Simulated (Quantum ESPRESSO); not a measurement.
# CoPS3: which magnetic order is lowest

A self-consistent run ends on one state, which hangs on the start. Several orders of CoPS3 are started in Quantum ESPRESSO and their energies compared.

Method: PBE with U = 3.5 eV on Co d (ortho-atomic projectors); plane waves with GBRV 1.5 PBE potentials, no spin-orbit coupling, in Quantum ESPRESSO 7.5.

The experiments to compare with:

“The magnetic properties and structure of the quasi-two-dimensional antiferromagnet CoPS3” (2017, arxiv:1706.07989) reports for CoPS3, monoclinic layered, by single-crystal neutron diffraction (D10) (single crystal, mostly single-domain, 4 K): moment (total ordered moment per Co, refined from D10 data) 3.36 ± 0.09 μB [refined total moment including orbital part; model-dependent, the other refinement of the …].

## 1. Starting point

It takes space group C2/m (No. 12, monoclinic). The conventional cell has a = 5.770 Å, b = 9.993 Å, c = 6.860 Å, α = 90.00°, β = 106.34°, γ = 90.00°. Nearest to Co lie 6 S at 2.35 to 2.36 Å. P has 3 S at 2.07 to 2.08 Å and 1 P at 2.16 Å nearest. Nearest to S lie 1 P at 2.07 Å and 2 Co at 2.35 Å. Nearest to S lie 1 P at 2.08 Å and 2 Co at 2.36 Å. Farther neighbours and most contacts between anions are not listed.

The cell comes from Materials Project 2023-11-01, a database of computed structures, and need not be the stable phase.

## 2. Run 1, typed as ferro ++

The signs are those of the starting moments on the seeded atoms, the atoms that are given a moment.

pw.in

```
&CONTROL
  calculation = 'scf'
  prefix = 'pwscf'
  outdir = './tmp'
  pseudo_dir = './pseudo'
  disk_io = 'nowf'
  tprnfor = .true.
  tstress = .true.
/
&SYSTEM
  ibrav = 0
  celldm(1) = 8
  nat = 10
  ntyp = 3
  ecutwfc = 40
  ecutrho = 280
  nbnd = 56
  occupations = 'smearing'
  smearing = 'fd'
  degauss = 0.00146997
  nspin = 2
  starting_magnetization(1) = 0.1765
  starting_magnetization(2) = 0
  starting_magnetization(3) = 0
/
&ELECTRONS
  conv_thr = 2d-08
  electron_maxstep = 150
  mixing_beta = 0.3
/
ATOMIC_SPECIES
Co     58.9332 co_pbe_v1.2.uspp.F.UPF
P      30.9738 p_pbe_v1.5.uspp.F.UPF
S      32.0600 s_pbe_v1.4.uspp.F.UPF
CELL_PARAMETERS alat
   0.6815325614355   -1.1802364824711    0.0000000000000
   0.6815325614355    1.1802364824711    0.0000000000000
  -0.4557709969944    0.0000000000000    1.5549306698146
ATOMIC_POSITIONS crystal
Co      0.3332840000    0.6667160000    0.5000000000
Co      0.6667160000    0.3332840000    0.5000000000
P       0.0556550000    0.0556550000    0.6643210000
P       0.9443450000    0.9443450000    0.3356790000
S       0.0727000000    0.4273870000    0.7173930000
S       0.5726130000    0.9273000000    0.2826070000
S       0.2811000000    0.2811000000    0.2818470000
S       0.7189000000    0.7189000000    0.7181530000
S       0.4273870000    0.0727000000    0.7173930000
S       0.9273000000    0.5726130000    0.2826070000
K_POINTS automatic
6 6 6 0 0 0
HUBBARD {ortho-atomic}
U Co-3d 3.5000
```

Launch:

```console
OMP_NUM_THREADS=1 mpirun -n 8 pw.x -nk 8 -in pw.in > pw.out
```

Log:

```text
Program PWSCF v.7.5 starts

     Message from routine setup:
     using ibrav=0 with symmetry is DISCOURAGED, use correct ibrav instead

     K-points division:     npool     =       8
     Subspace diagonalization in iterative solution of the eigenvalue problem:

     G-vector sticks info
     --------------------
     sticks:   dense  smooth     PW     G-vecs:    dense   smooth      PW
     Sum        2287    1303    409               101267    43675    7557

     Using Slab Decomposition

     bravais-lattice index     =            0
     lattice parameter (alat)  =       8.0000  a.u.
     unit-cell volume          =    1280.7567 (a.u.)^3
     number of atoms/cell      =           10
     number of atomic types    =            3
     number of electrons       =        80.00
     number of Kohn-Sham states=           56
     kinetic-energy cutoff     =      40.0000  Ry
     charge density cutoff     =     280.0000  Ry
     scf convergence threshold =      2.0E-08
     mixing beta               =       0.3000
     number of iterations used =            8  plain     mixing
     Exchange-correlation=  SLA  PW   PBX  PBC
                           (   1   4   3   4   0   0   0)
     Hubbard projectors: ortho-atomic
     Hubbard parameters of DFT+U (Dudarev formulation) in eV:
     U(Co-3d) =  3.5000

     Internal variables: lda_plus_u =T, lda_plus_u_kind = 0

     Internal variables: orbital_resolved =F, hub_pot_fix =F, apply_U = F

     celldm(1)=   8.000000  celldm(2)=   0.000000  celldm(3)=   0.000000
     celldm(4)=   0.000000  celldm(5)=   0.000000  celldm(6)=   0.000000

     crystal axes: (cart. coord. in units of alat)
               a(1) = (   0.681533  -1.180236   0.000000 )
               a(2) = (   0.681533   1.180236   0.000000 )
               a(3) = (  -0.455771   0.000000   1.554931 )

     reciprocal axes: (cart. coord. in units 2 pi/alat)
               b(1) = (  0.733641 -0.423644  0.215040 )
               b(2) = (  0.733641  0.423644  0.215040 )
               b(3) = ( -0.000000  0.000000  0.643115 )

     PseudoPot. # 1 for Co read from file:
     co_pbe_v1.2.uspp.F.UPF
     Pseudo is Ultrasoft + core correction, Zval = 17.0
     Generated by new atomic code, or converted to UPF format
     Using radial grid of  863 points,  6 beta functions with:
                l(1) =   0
                l(2) =   0
                l(3) =   1
                l(4) =   1
                l(5) =   2
                l(6) =   2
     Q(r) pseudized with  8 coefficients,  rinner =    1.200   1.200   1.200
                                                       1.200   1.200

     PseudoPot. # 2 for P  read from file:
     p_pbe_v1.5.uspp.F.UPF
     Pseudo is Ultrasoft + core correction, Zval =  5.0
     Generated by new atomic code, or converted to UPF format
     Using radial grid of  903 points,  6 beta functions with:
                l(1) =   0
                l(2) =   0
                l(3) =   1
                l(4) =   1
                l(5) =   2
                l(6) =   2
     Q(r) pseudized with  8 coefficients,  rinner =    1.300   1.300   1.300
                                                       1.300   1.300

     PseudoPot. # 3 for S  read from file:
     s_pbe_v1.4.uspp.F.UPF
     Pseudo is Ultrasoft + core correction, Zval =  6.0
     Generated by new atomic code, or converted to UPF format
     Using radial grid of  907 points,  6 beta functions with:
                l(1) =   0
                l(2) =   0
                l(3) =   1
                l(4) =   1
                l(5) =   2
                l(6) =   2
     Q(r) pseudized with  8 coefficients,  rinner =    1.300   1.300   1.300
                                                       1.300   1.300

     atomic species   valence    mass     pseudopotential
     Co               17.00    58.93320     Co( 1.00)
     P                 5.00    30.97380     P ( 1.00)
     S                 6.00    32.06000     S ( 1.00)

     Starting magnetic structure
     atomic species   magnetization
     Co              0.176
     P               0.000
     S               0.000

      4 Sym. Ops., with inversion, found

   Cartesian axes

     site n.     atom                  positions (alat units)
         1        Co     tau(   1) = (   0.4536471   0.3935286   0.7774653  )
         2        Co     tau(   2) = (   0.4536471  -0.3935286   0.7774653  )
         3        P      tau(   3) = (  -0.2269169   0.0000000   1.0329731  )
         4        P      tau(   4) = (   1.1342110   0.0000000   0.5219576  )
         5        S      tau(   5) = (   0.0138587   0.4186145   1.1154964  )
         6        S      tau(   6) = (   0.8934355   0.4186145   0.4394343  )
         7        S      tau(   7) = (   0.2546999   0.0000000   0.4382525  )
         8        S      tau(   8) = (   0.6525942   0.0000000   1.1166781  )
         9        S      tau(   9) = (   0.0138587  -0.4186145   1.1154964  )
        10        S      tau(  10) = (   0.8934355  -0.4186145   0.4394343  )

     number of k points=    68  Fermi-Dirac smearing, width (Ry)=  0.0015
                       cart. coord. in units 2pi/alat
        k(    1) = (   0.0000000   0.0000000   0.0000000), wk =   0.0046296
        k(    2) = (   0.0000000   0.0000000   0.1071859), wk =   0.0092593
        k(    3) = (   0.0000000   0.0000000   0.2143718), wk =   0.0092593
        k(    4) = (   0.0000000   0.0000000  -0.3215577), wk =   0.0046296
        k(    5) = (   0.1222734   0.0706073   0.0358400), wk =   0.0185185
        [... 63 further k-points ...]

     Dense  grid:   101267 G-vectors     FFT dimensions: (  60,  60,  72)

     Smooth grid:    43675 G-vectors     FFT dimensions: (  45,  45,  54)

     Check: negative core charge=   -0.000011
     Generating pointlists ...
     new r_m :   0.2290 (alat units)  1.8320 (a.u.) for type    1
     new r_m :   0.2021 (alat units)  1.6167 (a.u.) for type    2
     new r_m :   0.2021 (alat units)  1.6167 (a.u.) for type    3

     Initial potential from superposition of free atoms

     starting charge      77.9994, renormalised to      80.0000

     STARTING HUBBARD OCCUPATIONS:

     =================== HUBBARD OCCUPATIONS ===================
     ------------------------ ATOM    1 ------------------------
     Tr[ns(  1)] (up, down, total) =   5.00000  2.00000  7.00000
     Atomic magnetic moment for atom   1 =   3.00000
     [... lines left out ...]
     ------------------------ ATOM    2 ------------------------
     Tr[ns(  2)] (up, down, total) =   5.00000  2.00000  7.00000
     Atomic magnetic moment for atom   2 =   3.00000
     [... lines left out ...]
     Number of occupied Hubbard levels =   14.0000

     Atomic wfc used for Hubbard projectors are orthogonalized

     Starting wfcs are   58 randomized atomic wfcs

     Self-consistent Calculation

     iteration #  1     ecut=    40.00 Ry     beta= 0.30
     Davidson diagonalization with overlap
     ethr =  1.00E-02,  avg # of iterations =  5.7

     =================== HUBBARD OCCUPATIONS ===================
     ------------------------ ATOM    1 ------------------------
     Tr[ns(  1)] (up, down, total) =   4.77105  1.21100  5.98205
     Atomic magnetic moment for atom   1 =   3.56004
     [... lines left out ...]
     ------------------------ ATOM    2 ------------------------
     Tr[ns(  2)] (up, down, total) =   4.77105  1.21100  5.98205
     Atomic magnetic moment for atom   2 =   3.56004
     [... lines left out ...]
     Number of occupied Hubbard levels =   11.9641

     total energy              =    -770.34205813 Ry
     estimated scf accuracy    <       5.94566076 Ry

     total magnetization       =     7.02 Bohr mag/cell
     absolute magnetization    =     7.70 Bohr mag/cell

     iteration #  2     ecut=    40.00 Ry     beta= 0.30
     Davidson diagonalization with overlap
     ethr =  7.43E-03,  avg # of iterations =  2.1

     total energy              =    -771.24729177 Ry
     estimated scf accuracy    <      15.97916510 Ry

     total magnetization       =     1.21 Bohr mag/cell
     absolute magnetization    =     1.48 Bohr mag/cell

     iteration #  3     ecut=    40.00 Ry     beta= 0.30
     Davidson diagonalization with overlap
     ethr =  7.43E-03,  avg # of iterations =  1.5

     total energy              =    -772.35622782 Ry
     estimated scf accuracy    <       0.27660624 Ry

     total magnetization       =     5.97 Bohr mag/cell
     absolute magnetization    =     6.08 Bohr mag/cell

     [... further iterations left out ...]

     iteration # 12     ecut=    40.00 Ry     beta= 0.30
     Davidson diagonalization with overlap
     ethr =  1.40E-08,  avg # of iterations =  1.6

     total energy              =    -772.49267273 Ry
     estimated scf accuracy    <       0.00000220 Ry

     total magnetization       =     6.00 Bohr mag/cell
     absolute magnetization    =     6.12 Bohr mag/cell

     iteration # 13     ecut=    40.00 Ry     beta= 0.30
     Davidson diagonalization with overlap
     ethr =  2.75E-09,  avg # of iterations =  2.7

     total energy              =    -772.49267495 Ry
     estimated scf accuracy    <       0.00000027 Ry

     total magnetization       =     6.00 Bohr mag/cell
     absolute magnetization    =     6.12 Bohr mag/cell

     iteration # 14     ecut=    40.00 Ry     beta= 0.30
     Davidson diagonalization with overlap
     ethr =  3.31E-10,  avg # of iterations =  4.1

     total energy              =    -772.49267512 Ry
     estimated scf accuracy    <       0.00000014 Ry

     total magnetization       =     6.00 Bohr mag/cell
     absolute magnetization    =     6.12 Bohr mag/cell

     iteration # 15     ecut=    40.00 Ry     beta= 0.30
     Davidson diagonalization with overlap
     ethr =  1.72E-10,  avg # of iterations =  2.1

     Magnetic moment per site  (integrated on atomic sphere of radius R)
     atom   1 (R=0.229)  charge= 15.1567  magn=  2.3752
     atom   2 (R=0.229)  charge= 15.1567  magn=  2.3752
     atom   3 (R=0.202)  charge=  2.1281  magn=  0.0264
     atom   4 (R=0.202)  charge=  2.1281  magn=  0.0264
     atom   5 (R=0.202)  charge=  3.1503  magn=  0.0879
     atom   6 (R=0.202)  charge=  3.1503  magn=  0.0879
     atom   7 (R=0.202)  charge=  3.1491  magn=  0.0877
     atom   8 (R=0.202)  charge=  3.1491  magn=  0.0877
     atom   9 (R=0.202)  charge=  3.1503  magn=  0.0879
     atom  10 (R=0.202)  charge=  3.1503  magn=  0.0879

     End of self-consistent calculation

     =================== HUBBARD OCCUPATIONS ===================
     ------------------------ ATOM    1 ------------------------
     Tr[ns(  1)] (up, down, total) =   4.92585  2.53426  7.46010
     Atomic magnetic moment for atom   1 =   2.39159
     [... lines left out ...]
     ------------------------ ATOM    2 ------------------------
     Tr[ns(  2)] (up, down, total) =   4.92585  2.53426  7.46010
     Atomic magnetic moment for atom   2 =   2.39159
     [... lines left out ...]
     Number of occupied Hubbard levels =   14.9202

     Number of k-points >= 100: set verbosity='high' to print the bands.

     the Fermi energy is     7.7368 ev

!    total energy              =    -772.49267520 Ry
     estimated scf accuracy    <          5.2E-09 Ry
     smearing contrib. (-TS)   =      -0.00000000 Ry
     internal energy E=F+TS    =    -772.49267520 Ry

     The total energy is F=E-TS. E is the sum of the following terms:
     one-electron contribution =    -714.14909257 Ry
     hartree contribution      =     388.22733409 Ry
     xc contribution           =    -128.41762353 Ry
     ewald contribution        =    -318.31231503 Ry
     Hubbard energy            =       0.15902184 Ry

     total magnetization       =     6.00 Bohr mag/cell
     absolute magnetization    =     6.12 Bohr mag/cell

     convergence has been achieved in  15 iterations

     Forces acting on atoms (cartesian axes, Ry/au):

     atom    1 type  1   force =     0.00000000   -0.00034067   -0.00000000
     atom    2 type  1   force =    -0.00000000    0.00034067    0.00000000
     atom    3 type  2   force =    -0.00038110   -0.00000000    0.00058401
     atom    4 type  2   force =     0.00038110    0.00000000   -0.00058401
     atom    5 type  3   force =    -0.01761242   -0.03156301    0.04835912
     atom    6 type  3   force =     0.01761242   -0.03156301   -0.04835912
     atom    7 type  3   force =    -0.03620921    0.00000000   -0.04745227
     atom    8 type  3   force =     0.03620921   -0.00000000    0.04745227
     atom    9 type  3   force =    -0.01761242    0.03156301    0.04835912
     atom   10 type  3   force =     0.01761242    0.03156301   -0.04835912

     Total force =     0.147333     Total SCF correction =     0.000044

     Computing stress (Cartesian axis) and pressure

          total   stress  (Ry/bohr**3)                   (kbar)     P=       79.08
   0.00048499   0.00000000   0.00000047           71.34        0.00        0.07
  -0.00000000   0.00048532   0.00000000           -0.00       71.39        0.00
   0.00000047   0.00000000   0.00064239            0.07        0.00       94.50

=------------------------------------------------------------------------------=
   JOB DONE.
=------------------------------------------------------------------------------=
```

Elapsed: 4.4 min, on 8 MPI ranks of Arm Neoverse V1, shared host; peak memory 2.2 GiB.

Spin moment in the atom's sphere by atom:

| atom | spin moment in the atom's sphere (μB) |
| --- | --- |
| Co1 | 2.38 |
| Co2 | 2.38 |
| P3 | 0.03 |
| P4 | 0.03 |
| S5 | 0.09 |
| S6 | 0.09 |
| S7 | 0.09 |
| S8 | 0.09 |
| S9 | 0.09 |
| S10 | 0.09 |

This step gave:

```yaml
smearing_term_ts: 1.28e-10 eV
pressure: 7.908 GPa
magnetization: 6 μB
absolute_magnetization: 6.117 μB
final_state: ferromagnetic
```

Spin density in the ac plane of the conventional cell at fractional y = 0.000, with atoms of P and S within 0.2 Å of it.

Values in e/Å³, 19 rows by 16 columns, each cell a mean:
```
 0.003  0.002  0.002  0.002  0.002  0.001  0.001  0.001  0.001  0.001  0.001  0.001  0.002  0.003  0.003  0.003
 0.005  0.005  0.005  0.005  0.004  0.003  0.002  0.001  0.001  0.001  0.001  0.003  0.006  0.008  0.007  0.005
 0.009  0.012  0.012  0.010  0.006  0.004  0.003  0.002  0.001  0.001  0.002  0.006  0.015  0.018  0.013  0.009
 0.017  0.026  0.024  0.015  0.009  0.006  0.004  0.003  0.002  0.003  0.004  0.008  0.022  0.024  0.014  0.010
 0.019  0.028  0.024  0.016  0.010  0.007  0.005  0.003  0.004  0.011  0.013  0.019  0.017  0.012  0.005  0.005
 0.004  0.006  0.009  0.011  0.009  0.006  0.003  0.002  0.007  0.022  0.027  0.032  0.024  0.015  0.000 -0.003
 0.005  0.006  0.006  0.008  0.006  0.003  0.000  0.000  0.005  0.021  0.039  0.049  0.051  0.024  0.004 -0.001
 0.005  0.005  0.006  0.004  0.002 -0.001 -0.002 -0.003 -0.001  0.007  0.025  0.039  0.031  0.014  0.005  0.004
 0.008  0.006  0.003  0.001  0.000 -0.002 -0.004 -0.004 -0.004 -0.002  0.004  0.009  0.008  0.005  0.004  0.006
 0.007  0.004  0.002  0.002  0.002  0.000 -0.003 -0.005 -0.005 -0.004 -0.003  0.000  0.001  0.002  0.003  0.006
 0.007  0.005  0.006  0.012  0.019  0.016  0.005 -0.002 -0.004 -0.004 -0.003 -0.001  0.001  0.003  0.005  0.007
 0.003  0.003  0.011  0.033  0.054  0.046  0.024  0.006 -0.001 -0.002  0.000  0.002  0.005  0.006  0.005  0.005
 0.000 -0.002  0.011  0.035  0.039  0.033  0.032  0.013  0.002  0.001  0.003  0.006  0.009  0.008  0.005  0.006
 0.005 -0.001  0.005  0.013  0.031  0.024  0.021  0.010  0.003  0.003  0.005  0.008  0.011  0.015  0.015  0.013
 0.012  0.007  0.015  0.021  0.014  0.007  0.008  0.005  0.003  0.004  0.006  0.009  0.013  0.022  0.031  0.027
 0.010  0.011  0.019  0.024  0.014  0.004  0.002  0.002  0.002  0.003  0.005  0.007  0.010  0.016  0.020  0.016
 0.006  0.008  0.012  0.012  0.007  0.002  0.001  0.001  0.002  0.002  0.003  0.004  0.006  0.008  0.008  0.007
 0.004  0.004  0.005  0.004  0.003  0.001  0.001  0.001  0.001  0.001  0.002  0.002  0.003  0.003  0.004  0.003
 0.002  0.002  0.002  0.002  0.001  0.001  0.001  0.001  0.001  0.001  0.001  0.001  0.002  0.002  0.002  0.002
```
Columns run along a (5.8 Å), rows up along c (6.9 Å), edges of the conventional cell, whose origin can differ from the input's. Atoms in or near the plane, at fractional coordinates: P at (0.06, 0.66), P at (0.94, 0.34), S at (0.28, 0.28), S at (0.72, 0.72).

Valence density in the ac plane of the conventional cell at fractional y = 0.000, with atoms of P and S within 0.2 Å of it. It is the smooth field of the valence electrons, not physical close to the nuclei.

Ten even steps from '0' (0.0 e/Å³) to '9' (1.3 e/Å³), each cell a mean:
```
0000000000000000
0000000000011100
1110000000245421
2222100002588742
4343100014765765
4533100025676876
5633100025867664
4432000014664345
7521000012221135
6421111111100136
6422343210001246
3545776310001334
3677667310012349
5686866300012423
4467675100012333
1247752000001111
0123310000000000
0000000000000000
0000000000000000
```
Columns run along a (5.8 Å), rows up along c (6.9 Å), edges of the conventional cell, whose origin can differ from the input's. Atoms in or near the plane, at fractional coordinates: P at (0.06, 0.66), P at (0.94, 0.34), S at (0.28, 0.28), S at (0.72, 0.72).

[end of part 1 of 3]

[Logs and program files are shortened in this print: banners, set-up blocks, solver, clock and traceback lines can be left out without a mark of their own.]

[Logs are printed without paths, hosts, clocks, repeated set-up lines and the standing remarks that a program may print on its own settings, such as how far it seeks lower states.]

[Hosts, paths, dates, database ids (printed as entryN), source tags and the programs' standing remarks are cut or masked in the printed files.]

[Where a cell is said to come from a database of computed structures, the database is the Materials Project.]
